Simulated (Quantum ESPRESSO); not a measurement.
## NdAl: parallel and opposed starts

A self-consistent run ends on one state, which hangs on the start. Several orders of NdAl are started in Quantum ESPRESSO and their energies compared.

Program: Quantum ESPRESSO 7.5. Level of theory: PBE with U = 6 eV on Nd f (atomic projectors); plane waves with SSSP 1.3 efficiency PBE potentials, no spin-orbit coupling. Results are calculated unless marked as measured.

## Step 1: The structure

It takes space group Pm-3m (No. 221, cubic). Conventional cell: a = 3.730 Å, b = 3.730 Å, c = 3.730 Å, α = 90.00°, β = 90.00°, γ = 90.00°. Nearest to Nd lie 8 Al at 3.23 Å. Al has 8 Nd at 3.23 Å nearest. Farther neighbours are not listed.

Coordinates:

```cif
data_structure
_symmetry_space_group_name_H-M 'Pm-3m'
_symmetry_Int_Tables_number 221
_cell_length_a 3.7300
_cell_length_b 3.7300
_cell_length_c 3.7300
_cell_angle_alpha 90.000
_cell_angle_beta 90.000
_cell_angle_gamma 90.000
_cell_volume 51.90
loop_
_atom_site_label
_atom_site_type_symbol
_atom_site_symmetry_multiplicity
_atom_site_Wyckoff_symbol
_atom_site_fract_x
_atom_site_fract_y
_atom_site_fract_z
_atom_site_occupancy
Nd1 Nd 1 b 0.50000 0.50000 0.50000 1
Al1 Al 1 a 0.00000 0.00000 0.00000 1
```

The cell comes from the Crystallography Open Database.

## Step 2: Run 1 (ferro +)

The signs are those of the starting moments on the seeded atoms, the atoms that are given a moment.

File pw.in:

```
&CONTROL
  calculation = 'scf'
  prefix = 'pwscf'
  outdir = './tmp'
  pseudo_dir = './pseudo'
  disk_io = 'nowf'
/
&SYSTEM
  ibrav = 0
  celldm(1) = 8
  nat = 2
  ntyp = 2
  ecutwfc = 50
  ecutrho = 400
  nbnd = 16
  occupations = 'smearing'
  smearing = 'fd'
  degauss = 0.00734986
  nspin = 2
  starting_magnetization(1) = 0.2143
  starting_magnetization(2) = 0
/
&ELECTRONS
  conv_thr = 4d-09
  electron_maxstep = 150
  mixing_beta = 0.3
  diagonalization = 'paro'
/
ATOMIC_SPECIES
Nd    144.2420 Nd.paw.z_14.atompaw.wentzcovitch.v1.2.upf
Al     26.9815 Al.pbe-n-kjpaw_psl.1.0.0.UPF
CELL_PARAMETERS alat
   0.8810848056068    0.0000000000000    0.0000000000000
   0.0000000000000    0.8810848056068    0.0000000000000
   0.0000000000000    0.0000000000000    0.8810848056068
ATOMIC_POSITIONS crystal
Nd      0.5000000000    0.5000000000    0.5000000000
Al      0.0000000000    0.0000000000    0.0000000000
K_POINTS automatic
8 8 8 0 0 0
HUBBARD {atomic}
U Nd-4f 6.0000
```

The run is started by

```sh
> OMP_NUM_THREADS=1 mpirun -n 2 pw.x -nk 2 -in pw.in > pw.out
```

Log:

```text
Program PWSCF v.7.5 starts

     file Nd.paw.z_14.atompaw.wentzcovitch.v1.2.upf: wavefunction(s)  6S 0P 5D 0D 0F renormalized
     file Al.pbe-n-kjpaw_psl.1.0.0.UPF: wavefunction(s)  3S 3P renormalized
     Message from routine setup:
     using ibrav=0 with symmetry is DISCOURAGED, use correct ibrav instead

     K-points division:     npool     =       2
     Subspace diagonalization in iterative solution of the eigenvalue problem:

     G-vector sticks info
     --------------------
     sticks:   dense  smooth     PW     G-vecs:    dense   smooth      PW
     Sum        1581     793    241                47257    16831    2897

     Using Slab Decomposition

     bravais-lattice index     =            0
     lattice parameter (alat)  =       8.0000  a.u.
     unit-cell volume          =     350.2056 (a.u.)^3
     number of atoms/cell      =            2
     number of atomic types    =            2
     number of electrons       =        17.00
     number of Kohn-Sham states=           16
     kinetic-energy cutoff     =      50.0000  Ry
     charge density cutoff     =     400.0000  Ry
     scf convergence threshold =      4.0E-09
     mixing beta               =       0.3000
     number of iterations used =            8  plain     mixing
     Exchange-correlation= SLA  PW   PBX  PBC
                           (   1   4   3   4   0   0   0)
     Hubbard projectors: atomic
     Hubbard parameters of DFT+U (Dudarev formulation) in eV:
     U(Nd-4f) =  6.0000

     Internal variables: lda_plus_u =T, lda_plus_u_kind = 0

     Internal variables: orbital_resolved =F, hub_pot_fix =F, apply_U = F

     celldm(1)=   8.000000  celldm(2)=   0.000000  celldm(3)=   0.000000
     celldm(4)=   0.000000  celldm(5)=   0.000000  celldm(6)=   0.000000

     crystal axes: (cart. coord. in units of alat)
               a(1) = (   0.881085   0.000000   0.000000 )
               a(2) = (   0.000000   0.881085   0.000000 )
               a(3) = (   0.000000   0.000000   0.881085 )

     reciprocal axes: (cart. coord. in units 2 pi/alat)
               b(1) = (  1.134965  0.000000  0.000000 )
               b(2) = (  0.000000  1.134965  0.000000 )
               b(3) = (  0.000000  0.000000  1.134965 )

     PseudoPot. # 1 for Nd read from file:
     Nd.paw.z_14.atompaw.wentzcovitch.v1.2.upf
     Pseudo is Projector augmented-wave + core cor, Zval = 14.0
     Generated using ATOMPAW code
     Shape of augmentation charge: BESSEL
     Using radial grid of 1105 points,  8 beta functions with:
                l(1) =   0
                l(2) =   0
                l(3) =   1
                l(4) =   1
                l(5) =   2
                l(6) =   2
                l(7) =   3
                l(8) =   3
     Q(r) pseudized with 0 coefficients

     PseudoPot. # 2 for Al read from file:
     Al.pbe-n-kjpaw_psl.1.0.0.UPF
     Pseudo is Projector augmented-wave + core cor, Zval =  3.0
     Generated using "atomic" code by A. Dal Corso  v.5.1
     Shape of augmentation charge: PSQ
     Using radial grid of 1135 points,  6 beta functions with:
                l(1) =   0
                l(2) =   0
                l(3) =   1
                l(4) =   1
                l(5) =   2
                l(6) =   2
     Q(r) pseudized with 0 coefficients

     atomic species   valence    mass     pseudopotential
     Nd               14.00   144.24200     Nd( 1.00)
     Al                3.00    26.98150     Al( 1.00)

     Starting magnetic structure
     atomic species   magnetization
     Nd              0.214
     Al              0.000

     48 Sym. Ops., with inversion, found

   Cartesian axes

     site n.     atom                  positions (alat units)
         1        Nd     tau(   1) = (   0.4405424   0.4405424   0.4405424  )
         2        Al     tau(   2) = (   0.0000000   0.0000000   0.0000000  )

     number of k points=    35  Fermi-Dirac smearing, width (Ry)=  0.0073
                       cart. coord. in units 2pi/alat
        k(    1) = (   0.0000000   0.0000000   0.0000000), wk =   0.0019531
        k(    2) = (   0.0000000   0.0000000   0.1418706), wk =   0.0117188
        k(    3) = (   0.0000000   0.0000000   0.2837411), wk =   0.0117188
        k(    4) = (   0.0000000   0.0000000   0.4256117), wk =   0.0117188
        k(    5) = (   0.0000000   0.0000000  -0.5674823), wk =   0.0058594
        [... 30 further k-points ...]

     Dense  grid:    47257 G-vectors     FFT dimensions: (  45,  45,  45)

     Smooth grid:    16831 G-vectors     FFT dimensions: (  32,  32,  32)

     Generating pointlists ...
     new r_m :   0.3148 (alat units)  2.5180 (a.u.) for type    1
     new r_m :   0.3148 (alat units)  2.5180 (a.u.) for type    2

     Initial potential from superposition of free atoms

     starting charge      16.9915, renormalised to      17.0000

     STARTING HUBBARD OCCUPATIONS:

     =================== HUBBARD OCCUPATIONS ===================
     ------------------------ ATOM    1 ------------------------
     Tr[ns(  1)] (up, down, total) =   3.00000  0.00000  3.00000
     Atomic magnetic moment for atom   1 =   3.00000
     [... lines left out ...]
     Number of occupied Hubbard levels =    3.0000

     Atomic wfc used for Hubbard projectors are NOT orthogonalized

     Starting wfcs are   36 randomized atomic wfcs
     Checking if some PAW data can be deallocated...

     Self-consistent Calculation

     iteration #  1     ecut=    50.00 Ry     beta= 0.30
     ParO style diagonalization
     ethr =  1.00E-02,  avg # of iterations =  5.0

     =================== HUBBARD OCCUPATIONS ===================
     ------------------------ ATOM    1 ------------------------
     Tr[ns(  1)] (up, down, total) =   3.95709  0.01741  3.97450
     Atomic magnetic moment for atom   1 =   3.93969
     [... lines left out ...]
     Number of occupied Hubbard levels =    3.9745

     total energy              =    -576.43014143 Ry
     estimated scf accuracy    <       0.36810007 Ry

     total magnetization       =     4.40 Bohr mag/cell
     absolute magnetization    =     4.40 Bohr mag/cell

     iteration #  2     ecut=    50.00 Ry     beta= 0.30
     ParO style diagonalization
     ethr =  2.17E-03,  avg # of iterations =  8.8

     total energy              =    -576.45599870 Ry
     estimated scf accuracy    <       1.18970432 Ry

     total magnetization       =     2.88 Bohr mag/cell
     absolute magnetization    =     2.88 Bohr mag/cell

     iteration #  3     ecut=    50.00 Ry     beta= 0.30
     ParO style diagonalization
     ethr =  2.17E-03,  avg # of iterations =  7.0

     total energy              =    -576.61637495 Ry
     estimated scf accuracy    <       0.46839462 Ry

     total magnetization       =     4.55 Bohr mag/cell
     absolute magnetization    =     4.55 Bohr mag/cell

     [... further iterations left out ...]

     iteration # 14     ecut=    50.00 Ry     beta= 0.30
     ParO style diagonalization
     ethr =  2.52E-08,  avg # of iterations =  5.8

     total energy              =    -576.84226226 Ry
     estimated scf accuracy    <       0.00000034 Ry

     total magnetization       =     4.30 Bohr mag/cell
     absolute magnetization    =     4.30 Bohr mag/cell

     iteration # 15     ecut=    50.00 Ry     beta= 0.30
     ParO style diagonalization
     ethr =  2.02E-09,  avg # of iterations =  7.7

     total energy              =    -576.84226223 Ry
     estimated scf accuracy    <       0.00000026 Ry

     total magnetization       =     4.30 Bohr mag/cell
     absolute magnetization    =     4.30 Bohr mag/cell

     iteration # 16     ecut=    50.00 Ry     beta= 0.30
     ParO style diagonalization
     ethr =  1.55E-09,  avg # of iterations =  7.0

     total energy              =    -576.84226225 Ry
     estimated scf accuracy    <          4.3E-09 Ry

     total magnetization       =     4.30 Bohr mag/cell
     absolute magnetization    =     4.30 Bohr mag/cell

     iteration # 17     ecut=    50.00 Ry     beta= 0.30
     ParO style diagonalization
     ethr =  2.54E-11,  avg # of iterations = 10.3

     Magnetic moment per site  (integrated on atomic sphere of radius R)
     atom   1 (R=0.315)  charge= 11.9831  magn=  3.8070
     atom   2 (R=0.315)  charge=  2.1890  magn=  0.1228

     End of self-consistent calculation

     =================== HUBBARD OCCUPATIONS ===================
     ------------------------ ATOM    1 ------------------------
     Tr[ns(  1)] (up, down, total) =   3.78296  0.01424  3.79720
     Atomic magnetic moment for atom   1 =   3.76872
     [... lines left out ...]
     Number of occupied Hubbard levels =    3.7972

     [... lines left out ...]
     the Fermi energy is     9.7196 ev

!    total energy              =    -576.84226226 Ry
     total all-electron energy =     -1022.985044 Ry
     estimated scf accuracy    <          1.4E-10 Ry
     smearing contrib. (-TS)   =      -0.00564610 Ry
     internal energy E=F+TS    =    -576.83661615 Ry

     The total energy is F=E-TS. E is the sum of the following terms:
     one-electron contribution =     -32.95382178 Ry
     hartree contribution      =      29.57804435 Ry
     xc contribution           =     -16.98674258 Ry
     ewald contribution        =     -92.07521805 Ry
     Hubbard energy            =       0.05346177 Ry
     one-center paw contrib.   =    -464.45233986 Ry

     total magnetization       =     4.30 Bohr mag/cell
     absolute magnetization    =     4.30 Bohr mag/cell

     convergence has been achieved in  17 iterations

=------------------------------------------------------------------------------=
   JOB DONE.
=------------------------------------------------------------------------------=
```

Wall time 91 s (2 MPI ranks of Intel Xeon Platinum 8559C (Emerald Rapids), shared host); peak memory 0.64 GiB.

Spin moment in the atom's sphere by atom:

| atom | spin moment in the atom's sphere (μB) |
| --- | --- |
| Nd1 | 3.81 |
| Al2 | 0.12 |

This step gave:

```
smearing term TS       : 0.07682 eV
magnetization          : 4.298 μB
absolute magnetization : 4.298 μB
final state            : ferromagnetic
```

Spin density in the ac plane at fractional y = 0.000, with atoms of Al within 0.2 Å of it.

Values in units of 1e-2 e/Å³, 14 rows by 14 columns, each cell a mean:
```
1.3 0.5 0.3 0.7 0.9 0.9 0.8 0.8 0.8 0.9 0.8 0.4 0.3 1.1
0.3 0.3 0.5 0.8 1.0 0.9 0.9 0.9 0.9 1.0 0.9 0.6 0.3 0.3
0.4 0.6 0.8 1.0 1.1 1.1 1.0 1.0 1.1 1.1 1.1 0.9 0.6 0.4
0.8 0.9 1.0 1.2 1.3 1.3 1.3 1.3 1.3 1.3 1.2 1.1 0.9 0.8
0.9 0.9 1.1 1.2 1.5 1.7 1.8 1.9 1.7 1.5 1.3 1.1 1.0 0.9
0.8 0.9 1.0 1.2 1.6 2.0 2.4 2.4 2.2 1.7 1.3 1.1 0.9 0.8
0.8 0.8 0.9 1.2 1.7 2.3 2.7 2.8 2.4 1.9 1.3 1.0 0.9 0.8
0.8 0.8 1.0 1.2 1.7 2.2 2.6 2.7 2.4 1.8 1.3 1.0 0.9 0.8
0.8 0.9 1.0 1.2 1.6 1.9 2.2 2.3 2.0 1.7 1.3 1.1 0.9 0.9
0.8 0.9 1.1 1.2 1.4 1.6 1.7 1.7 1.6 1.5 1.3 1.1 1.0 0.9
0.7 0.8 1.0 1.1 1.2 1.2 1.2 1.2 1.2 1.2 1.2 1.0 0.8 0.7
0.3 0.4 0.7 1.0 1.1 1.0 1.0 0.9 1.0 1.1 1.0 0.8 0.5 0.3
0.6 0.3 0.4 0.8 0.9 0.9 0.8 0.8 0.9 0.9 0.9 0.6 0.3 0.5
1.6 0.6 0.3 0.7 0.8 0.8 0.8 0.8 0.8 0.9 0.8 0.4 0.3 1.3
```
Columns run along a (3.7 Å), rows up along c (3.7 Å). Atoms in or near the plane, at fractional coordinates: Al at (0.00, 0.00).

Valence density in the ac plane at fractional y = 0.000, with atoms of Al within 0.2 Å of it. It is the smooth field of the valence electrons, not physical close to the nuclei.

Ten even steps from '0' (0.08 e/Å³) to '9' (0.39 e/Å³), each cell a mean:
```
71133211123205
00332111123310
23332100112332
33321000012233
22210000001122
11100000000111
11000000000011
11000000000011
21100000000112
32211000001223
33321000012333
12332100123331
20232111123301
92133211123207
```
Columns run along a (3.7 Å), rows up along c (3.7 Å). Atoms in or near the plane, at fractional coordinates: Al at (0.00, 0.00).

[end of part 1 of 2]

[Logs and program files are shortened in this print: banners, set-up blocks, solver, clock and traceback lines can be left out without a mark of their own.]

[Logs are printed without paths, hosts, clocks, repeated set-up lines and the standing remarks that a program may print on its own settings, such as how far it seeks lower states.]

[Hosts, paths, dates, database ids (printed as entryN), source tags and the programs' standing remarks are cut or masked in the printed files.]

[Where a cell is said to come from a database of computed structures, the database is the Materials Project.]
